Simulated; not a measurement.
# GaCuSe2 (I-42d): band gap by G0W0 on HSE06

Aim: the quasiparticle gap of GaCuSe2 (I-42d), starting from HSE06.

Main program and level: unnamed code; HSE06, then G0W0 on it, plane waves, PAW.

**Experimental background.**

- Gap 1.72 eV: thermal gap from intrinsic conductivity perpendicular to c, 380-530 K; temperature-dependent electrical conductivity; bulk crystal (n-type Bridgman-grown single crystal) (“Growth and anisotropy of transport properties of CuGaSe2 single crystals”, 2018, pmc:6251020).

- Gap 1.7 eV: thermal gap from Hall coefficient in intrinsic region, perpendicular to c; temperature-dependent Hall effect; bulk crystal (n-type Bridgman-grown single crystal) (“Growth and anisotropy of transport properties of CuGaSe2 single crystals”, 2018, pmc:6251020).

Most raw output is cut from this account.

In doubt: masses and optical values from hybrid runs of this build are listed as unsure (step 3), which bears on the screening that GW takes from such a start; one-shot GW on d or f shells is unsure (step 3), so the values of those runs are not to be relied on.

**1. Set-up**

The structure is tetragonal, space group I-42d (No. 122). Conventional cell: a = 5.619 Å, b = 5.619 Å, c = 11.026 Å, α = 90.00°, β = 90.00°, γ = 90.00°. Nearest to Ga lie 4 Se at 2.42 Å. Nearest to Cu lie 4 Se at 2.42 Å. Nearest to Se lie 2 Ga at 2.42 Å and 2 Cu at 2.42 Å. Farther neighbours and most contacts between anions are not listed.

The cell and positions come from the Crystallography Open Database and are kept as given unless a step says otherwise.

**2. The starting point: HSE06**

HSE06 mixes in a quarter of exact exchange at short range. Exchange couples all pairs of k points, which makes a full band path dear, so levels are read on the mesh and at chosen points.

This step: DFT, HSE06, plane waves, PAW; PAW set soft_1.

input.yaml reads:

```yaml
crystal:
  lattice:
    - [-2.80955, 2.80955, 5.513]
    - [2.80955, -2.80955, 5.513]
    - [2.80955, 2.80955, -5.513]
  atoms:
    - { symbol: Ga, position: [0.5, 0.5, 0.0] }
    - { symbol: Ga, position: [0.25, 0.75, 0.5] }
    - { symbol: Cu, position: [0.0, 0.0, 0.0] }
    - { symbol: Cu, position: [0.75, 0.25, 0.5] }
    - { symbol: Se, position: [0.375, 0.37562, 0.50062] }
    - { symbol: Se, position: [0.62438, 0.125, 0.99938] }
    - { symbol: Se, position: [0.875, 0.87438, 0.49938] }
    - { symbol: Se, position: [0.12562, 0.625, 0.00062] }
kpoints:
  mp_grid: { grid: [4, 4, 4] }
  band_path:
    path:
      - [0.0, 0.0, 0.0]
      - [0.0, 0.0, 0.5]
      - [0.25, 0.25, 0.25]
      - [0.0, 0.5, 0.0]
      - [0.5, 0.5, -0.5]
      - [0.31492883, 0.68507117, -0.31492883]
      - [-0.31492883, 0.31492883, 0.31492883]
      - [-0.12985765, 0.12985765, 0.5]
    npoints: 1
hamiltonian:
  xc: hse06
  pseudopotentials: { kind: paw, paw: { folder: soft_1 } }
scf:
  occupations: { method: fixed }
  n_extra_bands: 6
output:
  eigenvalues: true
```

Run with:

```
$ dft run input.yaml --threads 24 --pin off --max-ram 110592MiB --backend cuda --events-out ev --progress --plain --runs-dir out --devices 1 --max-vram 157GiB
```

Elapsed: 9.7 s, on 1 × NVIDIA GB200 with 24 threads of Arm Neoverse V2, shared host; peak memory 1.9 GiB; 1.8 min of CPU time.

This step gave:

* gap: 1.430 eV
* valence top at: Γ
* conduction bottom at: Γ
* least direct gap: 1.430 eV
* exact-exchange fraction: 0.25

The gap is direct, at Γ.

**3. G0W0 on the 4×4×4 mesh**

G0W0 replaces the xc potential by the self-energy, built once from these orbitals. Only a window of levels is corrected, while the sums run over the empty bands that the input names. This step takes PAW set soft_1 files.

This step: G0W0 on HSE06, plane waves, PAW; PAW set soft_1.

input.yaml, the sections that differ from step 2:

```yaml
kpoints:
  mp_grid: { grid: [4, 4, 4] }
scf:
  occupations: { method: fixed }
gw:
  n_empty_bands: 443
  ecut_chi: 108
  qp_bands: [v2, c2]
  qp_kpoints: band_edges
  screening: { model: contour_deformation }
# crystal, hamiltonian: as in step 2
# output: removed
```

Run time: 39 s. Hardware: 1 × NVIDIA GB200 with 24 threads; peak memory 3.2 GiB.

This step gave:

```yaml
bands_summed: 507
rpa_eps_infinity_on_this_mesh_eigenvalues: 6.953, 6.953, 7.112
plane_waves_in_the_screening_matrix: 445
q_points_in_the_mesh: 64
g0w0_gap_on_the_mesh: 1.434 eV
k_of_the_valence_top: 0, 0, 0
k_of_the_conduction_bottom: 0, 0, 0
starting_gap_on_the_mesh: 1.430 eV
z_at_the_valence_top: 0.7625
z_at_the_conduction_bottom: 0.8084
least_direct_g0w0_gap_on_the_computed_points: 1.434 eV
```

The gap on the mesh goes from 1.43 eV to 1.43 eV, a correction of +0.004 eV. Between the two edge states, bare exchange in place of the xc potential would open the gap by 6.98 eV, and correlation takes back 6.97 eV.

Limits: finite bands, cutoff and mesh; d shell near the gap, gap tends to lie low; no spin-orbit coupling. v1 is the top filled band, c1 the lowest empty one. Levels before and after the correction, in eV, zero at the valence-band top of each column:

```
       conduction bottom  valence top
HSE06               1.43         0.00
 G0W0               1.43         0.00
```

```
       level  occupation  energy (eV)
HSE06   Γ v2           2       -0.119
HSE06   Γ v1           2        0.000
HSE06   Γ c1           0        1.430
HSE06   Γ c2           0        2.874
 G0W0   Γ v2           2       -0.134
 G0W0   Γ v1           2        0.000
 G0W0   Γ c1           0        1.434
 G0W0   Γ c2           0        2.709
```

The parts of the quasiparticle energy at the two band edges (eV; QP = start + Σx + Σc − Vxc):

| run | edge | start | Σx | Σc | Vxc | Z | QP |
| --- | --- | --- | --- | --- | --- | --- | --- |
| G0W0 | valence top | 7.76 | -28.71 | 3.47 | -25.43 | 0.76 | 7.96 |
| G0W0 | conduction bottom | 9.19 | -10.41 | -3.50 | -14.11 | 0.81 | 9.39 |

For a hybrid start, Vxc holds its share of exact exchange.

**4. Summary of results**

| Property | Result |
| --- | --- |
| HSE06 gap | 1.43 eV, direct |
| G0W0 gap on the mesh | 1.43 eV, from k = Γ to k = Γ |
| GW settings | 4×4×4 mesh, 443 empty bands, screening to 108 eV, PAW set soft_1 files |
| known limits | not at the basis limit; d shell near the gap, gap tends to lie low; no spin-orbit coupling |

G0W0 changes the gap by +0.004 eV, from 1.43 eV to 1.43 eV on the mesh: the valence edge shifts by +0.19 eV and the conduction edge by +0.20 eV on the run's own scale. Z is 0.76 and 0.81 at the edges, as usual for well-defined quasiparticles. The GW step took 39 s, about 4.1 times the 9.7 s of the HSE06 step. Bands and cutoff are finite, so the gap is not at the basis limit. The miss can reach some tenths of an eV and take either sign; the mesh is an error of its own. Against experiment, by G0W0@HSE06: the gap of 1.43 eV lies −0.29 eV from the measured 1.72 eV (transport, 2018); the gap of 1.43 eV lies −0.27 eV from the measured 1.7 eV (transport, 2018). The calculation has static nuclei and no excitons; a measured gap holds zero-point and thermal motion, which mostly lowers it. A d shell, filled or nearly so, lies near the gap. One-shot GW converges very slowly in bands there, not always from below, and on a semilocal start the gap tends to come out low; starts rich in exact exchange can overshoot instead. The many-body steps are scalar-relativistic: spin-orbit coupling is not in them.

[Paths, hosts, dates, memory and timing lines, banners, echoed tables and standing remarks are left out of the program output.]

[Logs are printed without paths, hosts, clocks, repeated set-up lines and the standing remarks that a program may print on its own settings, such as how far it seeks lower states.]

[Runs of the session that timed out or met a known fault of the program may be left out.]

[Cells called generated may have been cut or substituted from an entry of the Crystallography Open Database or the Materials Project.]

[Hosts, paths, dates, database ids (printed as entryN), source tags and the programs' standing remarks are cut or masked in the printed files.]
